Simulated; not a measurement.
# Mg_Cd (−1) in a 80-atom cell of MgCdC2O6 (R-3), part 2 of 2

Aim: the structure, spin and electronic states of Mg_Cd in MgCdC2O6 (R-3) with charge −1. The model is a cell of 80 host atoms with 1 Cd taken out and 1 Mg put in.

Plane-wave PAW DFT, PBEsol; relaxation and single points of a defect supercell at fixed charge in a uniform background.

So far: The starting structure; Relaxation, PBEsol.

## Step 2: Relaxation, PBEsol (continued)

Level of this step: plane-wave PAW DFT, PBEsol; relaxation of all atoms of a defect supercell at fixed charge in a uniform background.

Relaxation path:

```
step  energy less that of the first step (eV)  largest force component (eV/Å)
   1                                   0.0000                          6.5919
   2                                  -2.0022                          2.9917
   3                                  -2.8817                          0.6942
   4                                  -3.2549                          0.1829
   5                                  -3.3067                          0.0519
   6                                  -3.3083                          0.0056
```

The atoms that moved most (Å, from the sites as typed, ahead of the random displacement):

```
atom      dx      dy      dz  length
 O15   0.033   0.079   0.120   0.148
 O26   0.052  -0.068   0.120   0.148
 O47  -0.085  -0.011   0.120   0.148
 O68  -0.033  -0.079  -0.120   0.148
 O40   0.085   0.011  -0.120   0.147
 O59  -0.052   0.068  -0.120   0.147
  C4   0.000   0.000   0.079   0.079
 C73   0.000   0.000  -0.079   0.079
```

The largest force component ends at 0.0056 eV/Å, within the tolerance of 0.02 eV/Å. The energy fell by 3.31 eV, counted from the randomly displaced start.

Neighbours of Mg72 at the end:

```
atom  distance (Å)
 O26         2.171
 O68         2.171
 O47         2.171
 O15         2.172
 O40         2.172
 O59         2.172
 C44         3.023
 C63         3.023
 C24         3.023
 C53         3.023
 C33         3.023
 C14         3.023
```

## Step 3: Levels and charges at this geometry

Defect states can disperse in a cell of this size, so the energy is taken again at a 2×2×2 shifted mesh, on the relaxed structure. This run also reports how far each state near the gap is spread, and the spin density at the nuclei.

The sampling is now a 2×2×2 shifted mesh.

Contents of qm1_M1.point/input.yaml:

```yaml
crystal:
  checkpoint: "../qm1_M1.relax.run"
  host: checkpoint
total_charge: -1
basis:
  ecutwfc: 420
  xc_grid: 2
hamiltonian:
  xc: pbesol
kpoints:
  mp_grid: { grid: [2, 2, 2], shift: [0.5, 0.5, 0.5] }
magnetization:
  spin_polarized: true
  initial_magnetization: 1
  spin_locking: { lock_magnetization: hard }
scf:
  occupations: { method: fermi_dirac, width: 0.01 }
  max_iter: 60
output:
  forces: true
  eigenvalues: true
  charged_corrections:
    epsilon: [3.41, 3.41, 2.62]
    static_epsilon: [8.69, 8.69, 7.25]
    defect_position: [0.5, 0.5, 0.5]
  eigenstates: { localisation: true }
  populations: true
  efg: {}
  band_densities: [{ bands: [v1, v1] }, { bands: [c1, c1] }]
  write_density: true
  write_potential: true
  volumetric_format: npy
  elf: true
checkpoint:
  read: "../qm1_M1.relax.run"
  write: "../qm1_M1.point.run"
  compress: false
  write_wavefunctions: false
  write_every: 100000
```

Launch:

```console
$ dft run input.yaml --threads 4 --pin off --max-ram 7536MiB --backend cpu --events-out ev --progress --plain --runs-dir out
```

Numbers of over 12 decimals in the logs are rounded to 6 here.

Log:

```text
[...]
crystal.checkpoint: the structure is that of <dir>, a `relax` run, at its step 6: its result, under pbesol at a charge of -1 e; 80 atoms read, 0 with a starting moment; crystal.structure_sha256 for this input is
Cd: output.efg is read without spin–orbit coupling, which moves field gradients at and beside such atoms by some per cent and up to a factor of two; PAW files take it under magnetization.noncollinear and magnetization.spin_orbit
[...]
Crystal: 80 atoms, lattice volume = 822.764 Å³
Basis set: ecut = 420 eV, 15995 PW (Γ), exchange–correlation on 160×160×160 points (8 copies of the dense FFT grid, shifted against one another)
Bands: 372, of which v1, the nominal top of the filled ones, is band 292 counted from 1 (291 counted from 0)
Symmetry: 1 space group operations
[...]
k-points: 4 of 8 (time reversal used)
[...]
Stability of the state it starts from, as read at its close in the collinear treatment: not read negative (Ritz values of 1 − χ₀K, real part plus size of imaginary part, from 1.0 to 1.2, by its mixing steps under no symmetry); [...]
Starting moments: Σ|m| = 1 μB on 80 of 80 sites; this step starts from the density that it was given
[...]
iter 1 solved again at ethr=1.39e-5 eV; its pass at ethr=3.10e-3 eV (dr2=8.09e-2 eV) is discarded
SCF iter   1: F=—  HF=-105376.170191 eV  |F-HF|=—  |Δ(HF+E_count)|=         —  Δρ=1.33e-3 (↑1.33e-3 ↓4.61e-4)  dr2=8.21e-2  dr2_m=3.11e-3  M=1.000 μB ∫|m|=1.065 μB  β_m=0.30  ethr=1.39e-5  ⟨swp⟩=5.2  Hψ=17840  notcnv=0
[...]
spin=Collinear: Kerker preconditioning applied to the charge; magnetization (m = ρ↑ − ρ↓) channel mixes plain (no charge-response kernel on spin).
SCF iter   2: F=—  HF=-105376.168424 eV  |F-HF|=—  |Δ(HF+E_count)|=   1.77e-3  Δρ=9.89e-4 (↑9.89e-4 ↓2.94e-4)  dr2=7.10e-2  dr2_m=1.62e-3  M=1.000 μB ∫|m|=1.058 μB  β_m=0.65  ethr=1.39e-5  ⟨swp⟩=1.4  Hψ=2979  notcnv=0
[...]
SCF iter  10: F=-105376.142897 eV  HF=-105376.142897 eV  |F-HF|=4.13e-9  |Δ(HF+E_count)|=   2.26e-8  Δρ=1.03e-6 (↑1.03e-6 ↓9.33e-7)  dr2=3.07e-8  dr2_m=5.51e-10  M=1.000 μB ∫|m|=1.047 μB  ethr=1.72e-11  ⟨swp⟩=13.9  Hψ=21071  notcnv=0
SCF 1 converged in 10 iterations: F = -105376.142897 eV  dr2 = 3.07e-8
[...]
SCF converged after 10 iterations
[...]
Magnetization: 1.0000 μB (292.0000 up, 291.0000 down)
Absolute magnetization: 1.0555 μB (∫|ρ↑−ρ↓|, with the PAW one-centre terms)
[...]
Per-site moments (μB) at R_I (Å): [(0.000213095, 0.851116), (0.019509, 0.965795), (0.00491951, 0.531504), [... 77 left out ...]
Free energy (F): -105376.142897 eV
[...]
Internal energy: -105376.133755 eV  (E = F + TS)
E sigma→0 (E₀):  -105376.138326 eV
Entropy (-TS):   -0.009143 eV (-0.114 meV/atom)
Fermi energy:    9.997765 (↑ 10.295294, ↓ 7.955533) eV
[...]
--- Forces (eV/Å), atoms counted from 1 ---
  atom   1  Mg    -0.00082677    -0.00014729    -0.19769005
  atom   2  Cd     0.00033065    -0.00028026    -0.00024421
  [... 11 atoms left out ...]
  atom  14  C     -0.01754753    -0.05773216     0.11229867
  atom  15  O      0.07342633    -0.00642808    -0.01792695
  [... 10 atoms left out ...]
  atom  26  O     -0.04184853    -0.05951082    -0.01859266
  [... 13 atoms left out ...]
  atom  40  O      0.03120505    -0.06572440     0.01792132
  [... 3 atoms left out ...]
  atom  44  C      0.05994793     0.01362876     0.11268467
  [... 2 atoms left out ...]
  atom  47  O     -0.03102141     0.06701318    -0.01877857
  [... 5 atoms left out ...]
  atom  53  C      0.04180906    -0.04498354    -0.11200497
  [... 5 atoms left out ...]
  atom  59  O      0.04208331     0.06070189     0.01803045
  [... 8 atoms left out ...]
  atom  68  O     -0.07286222     0.00606044     0.01831467
  [... 3 atoms left out ...]
  atom  72  Mg     0.00004358    -0.00043746     0.00019198
  [... 8 atoms left out ...]
  max |Σ_I F_I| component: 4.41e-6 eV/Å
--- PAW observables at the nuclei: V_zz in 10²¹ V/m², potentials from the cell's mean, atoms counted from 1 ---
  [... 26 lines on atoms farther from the defect left out ...]
  atom  14  C  V_zz =    +2.372628   η = 0.0263   by run symmetry: allowed
            electrostatic potential = -410.186145 V   contact ρ = 859.982432 e/Å³   contact ρ_s (e/Å³): all electrons +0.016796, valence +0.025111
  atom  15  O  V_zz =   +11.784641   η = 0.8932   by run symmetry: allowed
[...]
atom  26  O  V_zz =   +11.783649   η = 0.8934   by run symmetry: allowed
[...]
atom  40  O  V_zz =   +11.784281   η = 0.8933   by run symmetry: allowed
[...]
atom  44  C  V_zz =    +2.372673   η = 0.0262   by run symmetry: allowed
[...]
atom  47  O  V_zz =   +11.783261   η = 0.8934   by run symmetry: allowed
[...]
atom  53  C  V_zz =    +2.372582   η = 0.0262   by run symmetry: allowed
[...]
atom  59  O  V_zz =   +11.783621   η = 0.8936   by run symmetry: allowed
[...]
atom  68  O  V_zz =   +11.783222   η = 0.8933   by run symmetry: allowed
[...]
atom  72  Mg V_zz =    -0.183584   η = 0.0059   by run symmetry: allowed
[...]
F Makov-Payne    = n/a  (the rows are of the electrons' constant alone; dft place-levels tells what screens the charge)
[...]
--- Band table (eV; the first three rows and the last of 8) ---
[...]
[... further k-points left out ...]
--- Löwdin populations: 80 sites ---
  site symbol       q [e]    m [muB]
     0     Mg      8.4167     0.0033
     1     Cd     18.5802     0.0741
  [... 11 atoms left out ...]
    13      C      3.3006     0.0072
    14      O      6.6732     0.0011
  [... 10 atoms left out ...]
    25      O      6.6731     0.0011
  [... 13 atoms left out ...]
    39      O      6.6732     0.0011
  [... 3 atoms left out ...]
    43      C      3.3006     0.0072
  [... 2 atoms left out ...]
    46      O      6.6731     0.0011
  [... 5 atoms left out ...]
    52      C      3.3006     0.0072
  [... 5 atoms left out ...]
    58      O      6.6731     0.0011
  [... 8 atoms left out ...]
    67      O      6.6732     0.0011
  [... 3 atoms left out ...]
    71     Mg      8.4152     0.0079
  [... 8 atoms left out ...]
  spilling = 0.008179 (of n_electrons = 583.000000)
--- Band densities, each state counted as filled ---
  window                                       electrons  max residual (eV)  cut levels
  bands: [v1, v1]                    1.000000 + 1.000000             7.8e-5           0
  bands: [c1, c1]                    1.000000 + 1.000000             7.5e-5           0
```

Elapsed: 2.7 min, on 4 threads of Intel Xeon 6975P-C (Granite Rapids), shared host; peak memory 6.1 GiB; 10 min of CPU time.

Reading the cycles: dr2 is the Hartree energy of the density residual (eV), the measure of convergence; HF is the Harris–Foulkes estimate of the energy, which meets the free energy F at convergence.

Under PBEsol at a 2×2×2 shifted mesh the largest force component on this structure is 0.20 eV/Å, so it isn't at rest in these settings.

From eigenstates.tsv, first k-point; energies on the run's zero. The participation number counts the atoms that a state is spread over, of 80; bands count from 0.

```
spin  band  energy (eV)  occupation  participation  largest share on  share
down   285        6.123        1.00           15.3               O16   0.10
down   286        6.123        1.00           15.3               O60   0.12
down   287        6.141        1.00           13.9               O36   0.11
down   288        6.171        1.00           15.5               O18   0.10
down   289        6.171        1.00           15.5                O7   0.08
down   290        6.210        1.00           14.0               O17   0.10
down   291        9.700        0.00           26.4              Cd32   0.08
down   292       10.281        0.00           25.6              Cd12   0.09
down   293       11.164        0.00           49.6                C3   0.04
down   294       11.215        0.00           16.6              Cd52   0.17
down   295       11.215        0.00           16.6              Cd62   0.20
  up   287        6.127        1.00           13.7               O36   0.11
  up   288        6.157        1.00           15.8               O18   0.10
  up   289        6.158        1.00           15.8                O7   0.08
  up   290        6.205        1.00           13.8               O17   0.11
  up   291        9.605        1.00           26.4              Cd32   0.08
  up   292       10.241        1.00           25.6              Cd12   0.09
  up   293       11.125        0.00           51.1                C3   0.04
  up   294       11.138        0.00           15.5              Cd32   0.20
  up   295       11.138        0.00           15.6              Cd62   0.20
  up   296       11.175        0.00           12.0               Cd2   0.25
  up   297       11.369        0.00           54.9                C4   0.03
```

Valence electrons by atom (Löwdin), nearest atoms first, with the excess over far atoms of the same element, which can also hold differences between inequivalent host sites (the log counts sites from 0):

```
atom  distance from the centre (Å)  electrons  excess
Mg72                          0.00      8.415  -0.002
 O59                          2.17      6.673   0.017
 O68                          2.17      6.673   0.017
 O47                          2.17      6.673   0.017
 O40                          2.17      6.673   0.017
 O15                          2.17      6.673   0.017
 O26                          2.17      6.673   0.017
 C14                          3.02      3.301  -0.004
```

The atoms' spheres hold 0.37 of the 1 μB, none over 0.03 μB.

Contact couplings A = (2/3) μ0 ge μB gN μN ρs / (2S h), for each element's most abundant magnetic isotope:

```
atom  isotope  distance from the centre (Å)  contact spin density (e/Å³)  A (MHz)
Cd32    111Cd                          5.86                         13.2  -1857.7
Cd52    111Cd                          5.86                         13.1  -1845.8
Cd62    111Cd                          5.86                         13.0  -1835.6
 Cd2    111Cd                          7.57                         8.81  -1242.9
Cd22    111Cd                          4.79                         4.94   -696.7
Cd42    111Cd                          4.79                         4.94   -696.6
Cd12    111Cd                          4.79                         4.94   -696.5
 O28      17O                          3.96                        0.293    -26.3
 O55      17O                          3.96                        0.292    -26.3
 O20      17O                          3.96                        0.291    -26.2
```

Spin density in the ac plane at fractional y = 0.500, through the centre, with atoms of O and Cd and Mg within 0.45 Å of it.

Values in units of 1e-3 e/Å³, 13 rows by 16 columns, each cell a mean:
```
 1.5  1.6  0.6  1.6  0.2  0.2  2.2  5.6  4.0  4.4  1.9  3.0  0.5  0.5  1.1  2.2
 1.5  2.5  1.5  3.0  1.8  0.3  0.5  1.1  4.0  6.8  4.4  4.9  3.3  1.1  1.4  0.7
 0.0  0.3  0.7  0.3 -0.2  0.1  0.6  0.2  0.0  0.9  2.2  1.3 -0.2  0.4  1.2  0.4
 0.0  0.1  0.0  0.1  0.2  0.2  0.1  0.0  0.2  0.7  0.4  0.3  1.1  1.4  0.5 -0.1
 0.5  0.3  0.4  0.3  0.1  0.4  0.4  0.1  0.2  1.5  1.8 -0.1  2.9  3.4  5.8  3.0
 5.4  2.1  0.3  0.1  1.0  0.2  0.4  0.3  0.2  0.4  0.9  0.7  8.1  1.6  6.1  3.0
 6.6  5.2  0.9  0.3  0.0  0.2  0.2  0.2  0.3  0.2  0.1  0.1  0.0  0.2  4.3  5.6
 4.6  6.1  3.6  7.5  4.1  0.9  0.8  0.2  0.2  0.5  0.3  1.0  0.6  0.3  0.7  4.0
 1.0  3.7  4.1  1.1 -0.3  0.7  2.1  0.5  0.1  0.3  0.4 -0.1  0.1  0.1  0.4  0.1
 0.0  0.2  0.7  1.1  0.8  0.4  0.4  0.1  0.0  0.1  0.2  0.2  0.2  0.1  0.1  0.0
 0.3  1.3  1.1 -0.7  0.5  2.7  2.4  0.4  0.1  0.6  0.5 -0.4  0.0  0.9  0.8  0.1
 1.3  0.9  1.5  0.9  9.3  2.5  7.3  5.3  3.0  0.6  0.5  0.5  5.4  0.9  2.7  2.0
 2.5  1.9  0.4  0.1  1.1  0.6  5.3  3.1  6.5  4.7  0.4  0.0  0.6  0.3  1.9  1.2
```
Columns run along a (11.7 Å), rows up along c (11.7 Å). Atoms in or near the plane, at fractional coordinates: O at (0.25, 0.14), O at (0.26, 0.63), Cd at (0.00, 0.00), O at (0.25, 0.37), Cd at (0.00, 0.50), O at (0.25, 0.86), O at (0.75, 0.14), O at (0.75, 0.63), Cd at (0.50, 0.00), O at (0.74, 0.37), Mg at (0.50, 0.50), O at (0.75, 0.86).

Electrostatic potential energy in the ac plane at fractional y = 0.500, through the centre, with atoms of O and Cd and Mg within 0.45 Å of it. With pseudopotentials it is smooth inside the atoms' cores, unlike the true potential.

Values in eV, 13 rows by 16 columns, each cell a mean:
```
-19 -10   7   0   9  12  10  -5 -18 -10   8   0   7  12  10  -5
  5   1   7 -16 -28   4  12  11   5   1   8 -12 -30   2  11  11
 12  11  11  10  -5   0   9  12  12  11  11  11  -2  -1   9  12
 12  11   8   4  11  11  10  11  12  10   7   6  12  11  11  12
 12  12   8 -22 -22   7   8   9  12  11   4 -28 -13   9   6   8
 -3  10  12   7 -13  -1   0 -18  -2  10  11   3 -14   5  -5 -14
-22  -4  10  11  12  12   7 -23 -34  -2  10  11  12  12   5 -16
 -7  -8   6 -16 -12   9  11   7  -7  -3   3 -22  -5  11  12   6
 11   9  10   3 -24  -6  10  12  11   9  10  -5 -26   2  11  12
 12  10  10  12  11   9  10  12  12  10  10  11  10   9  10  12
 12  10   2 -16   5  11  10  11  12  11   3 -17   2  11  10  11
  8  11   9 -16 -25   6  -1  -2   7  12  10 -12 -27   4  -1  -2
-16   4  12  12   7   9  -2 -20 -16   4  12  12   8   9  -2 -20
```
Columns run along a (11.7 Å; values clipped at the 3rd and 97th percentile), rows up along c (11.7 Å). Atoms in or near the plane, at fractional coordinates: O at (0.25, 0.14), O at (0.26, 0.63), Cd at (0.00, 0.00), O at (0.25, 0.37), Cd at (0.00, 0.50), O at (0.25, 0.86), O at (0.75, 0.14), O at (0.75, 0.63), Cd at (0.50, 0.00), O at (0.74, 0.37), Mg at (0.50, 0.50), O at (0.75, 0.86).

ELF in the ac plane at fractional y = 0.500, through the centre, with atoms of O and Cd and Mg within 0.45 Å of it. It is the smooth field of the valence electrons, not physical close to the nuclei.

Values, 13 rows by 16 columns, each cell a mean:
```
0.60 0.35 0.43 0.73 0.35 0.09 0.06 0.30 0.59 0.35 0.40 0.75 0.39 0.10 0.06 0.29
0.20 0.18 0.22 0.72 0.60 0.44 0.05 0.17 0.20 0.18 0.20 0.71 0.59 0.48 0.06 0.13
0.36 0.17 0.05 0.26 0.62 0.54 0.12 0.13 0.37 0.13 0.05 0.23 0.62 0.57 0.14 0.09
0.13 0.09 0.26 0.53 0.28 0.11 0.12 0.27 0.11 0.10 0.35 0.49 0.20 0.11 0.08 0.27
0.26 0.06 0.29 0.66 0.64 0.45 0.08 0.38 0.34 0.06 0.44 0.63 0.67 0.22 0.11 0.20
0.26 0.06 0.05 0.36 0.72 0.83 0.18 0.25 0.14 0.04 0.09 0.46 0.77 0.56 0.26 0.47
0.70 0.27 0.33 0.43 0.21 0.38 0.18 0.26 0.33 0.16 0.54 0.36 0.23 0.32 0.15 0.54
0.33 0.31 0.32 0.80 0.63 0.25 0.03 0.13 0.20 0.10 0.66 0.76 0.57 0.15 0.03 0.14
0.31 0.11 0.08 0.52 0.65 0.61 0.12 0.19 0.49 0.17 0.18 0.63 0.66 0.49 0.07 0.20
0.18 0.11 0.16 0.20 0.28 0.33 0.11 0.13 0.15 0.14 0.15 0.22 0.34 0.28 0.10 0.13
0.20 0.08 0.48 0.69 0.49 0.08 0.08 0.33 0.27 0.07 0.45 0.68 0.51 0.09 0.10 0.36
0.15 0.04 0.25 0.61 0.72 0.42 0.20 0.24 0.16 0.05 0.20 0.61 0.71 0.46 0.19 0.24
0.53 0.14 0.13 0.20 0.54 0.55 0.23 0.62 0.53 0.14 0.13 0.18 0.50 0.56 0.23 0.62
```
Columns run along a (11.7 Å), rows up along c (11.7 Å). Atoms in or near the plane, at fractional coordinates: O at (0.25, 0.14), O at (0.26, 0.63), Cd at (0.00, 0.00), O at (0.25, 0.37), Cd at (0.00, 0.50), O at (0.25, 0.86), O at (0.75, 0.14), O at (0.75, 0.63), Cd at (0.50, 0.00), O at (0.74, 0.37), Mg at (0.50, 0.50), O at (0.75, 0.86).

From the caveats of place-levels on the PBEsol run of this state at a 2×2×2 shifted mesh, each cut to its opening words:

- charge −1 (1 μB): it parts from the run at its places by a charge that spreads by about 3.9 Å along one vector (1.4 Å or more is wide), by its potential at epsilon [3.41, 3.41, [...]
- charge −1 (1 μB): a band-filling correction moves a carrier to the host's band edge, which changes its energy by -0.318 eV
- charge −1 (1 μB): its alignment with the host at atomic sites is doubtful: the mean over the far sites moves by -0.0501 eV from their farther parts to their nearer, more than [...]
- charge −1 (1 μB): the host's ions (past the first shell or, of a walk that freed a part, those that it held) aren't shown at rest: they stand up to 0.079 Å off their sites, 3.69 [...]
- charge −1 (1 μB): its displacements don't fall off away from the defect: farther atoms stand 0.072 Å off the host's places
- charge −1 (1 μB): its moments are held at its close (magnetization.spin_locking), by a field of 0.298 eV a Bohr magneton, and its energy and levels are of the state that this [...]

## Step 4: Results

```
charge                                                                 : −1
total moment                                                           : 1.00 μB, locked in the input
energy gained in the first finished relaxation of this state as set up : 3.31 eV, from the randomly displaced start
largest displacement from the ideal sites                              : 0.15 Å
neighbours of Mg72                                                     : O 2.17, O 2.17, O 2.17, O 2.17, O 2.17, O 2.17 Å
move of Mg72 off its site                                              : 0.00 Å
states at the filling edge                                             : filled in part
```

At charge −1 the cell relaxes by 3.31 eV from its start (a figure that depends in part on that start) in its first finished relaxation; after the last one (PBEsol) atoms stand up to 0.15 Å from the ideal sites. place-levels (PBEsol) holds charge −1 at 1 μB, and puts (0/−1) at 3.90 eV (with band filling) above the valence top, with a gap of 3.73 eV. The energy fell by 3.308 eV from the randomly displaced start; against the sites as typed, O15 ends farthest off, by 0.15 Å. Against a neutral run at the same places, place-levels reads the difference in charge as wide (3.87 Å where it is widest against the cell, wide from 1.39 Å); the carrier so read can be that of either run. Under PBEsol at a 2×2×2 shifted mesh, some levels at the filling edge are filled in part, under a smearing of 0.01 eV. Under PBEsol at a 2×2×2 shifted mesh, the place-levels run that reads this state adds a band-filling term of -0.32 eV, which it does where it finds carriers beyond a band edge of the host. Under PBEsol the spin or a carrier reads as spread out; as far as it is, those hyperfine couplings shrink as the cell grows and aren't those of a centre alone. Keep in mind: PBEsol makes the gap too small and tends to spread out bound carriers; spin–orbit coupling, which can matter with heavy atoms, is left out; force components of up to 0.20 eV/Å remain in a run at the final settings.

[Logs are printed without paths, hosts, clocks, repeated set-up lines and the standing remarks that a program may print on its own settings, such as how far it seeks lower states.]

[Hosts, paths, dates, database ids (printed as entryN), source tags and the programs' standing remarks are cut or masked in the printed files.]

[A defect's name tells the site on which it was built; relaxed atoms can leave that site.]

[For some hosts the program warned that the k-mesh of the response run may be too coarse for force constants and the static dielectric constant; such warnings are not shown here.]
